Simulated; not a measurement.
# Monolayer T-CdBr2 in a field along the normal: induced dipole (PBEsol)

A gate puts a field across monolayer T-CdBr2. How large is the induced dipole, and what happens to the gap?

All values are computed: unnamed code, PBEsol, plane waves, no spin–orbit coupling; sawtooth field with a dipole correction, atoms held at their zero-field places, cell area 13.51 Å². The field is the one in the vacuum. Energy changes count from the zero-field run.

| field (V/Å) | dipole (e·Å) | energy change (meV) | gap on the path (eV) |
| --- | --- | --- | --- |
| 0.05 | 0.017 | -0.4 | 3.35 |
| 0.1 | 0.034 | -1.7 | 3.35 |
| 0.2 | 0.069 | -6.9 | 3.34 |
| 0.3 | ? | ? | ? |
| 0.4 | 0.138 | -27.6 | 3.32 |

**Fit.** A least-squares line through the shown values, as rounded, is dipole = 0.000 + 0.346 × field (V/Å); it misses them by 0.001 e·Å at most. The fit misses the rows by 0.000 e·Å on average, and their plain mean by 0.039 e·Å, so the fit does better. The slope is the electronic polarisability of the cell, α = 0.346 e·Å²/V. It also sets the energy, −αF²/2 for a sheet without a dipole of its own: -27.7 meV at 0.4 V/Å. From the weakest to the strongest field the gap on the path changes by -0.03 eV.

**The withheld row.** The prediction is 0.000 + 0.346 × (0.3) = 0.104 e·Å. The run gave dipole 0.103 e·Å, energy change -15.5 meV, gap on the path 3.33 eV. The miss in dipole is -0.001 e·Å, within the scatter of the fitted rows. The mean of the shown rows would have missed by +0.038 e·Å.

Ions don't move, so the lattice part of the screening is missing; semilocal functionals overestimate polarisabilities somewhat.

Measured cost of this study's runs, whether or not they are used above (CdBr2, 3 atoms, cutoff 420 eV), all on 4 threads of Arm Neoverse V1, shared host:

| run | level | k-mesh | runs | wall time |
| --- | --- | --- | --- | --- |
| relaxation of atoms | PBEsol+D3(BJ) | 6×6×1 | 1 | 1.8 s |
| SCF, states at listed k-points and DOS | PBEsol | 12×12×1 | 1 | 5.5 s |
| SCF and bands | PBEsol | 12×12×1 | 5 | 10 to 11 s each |
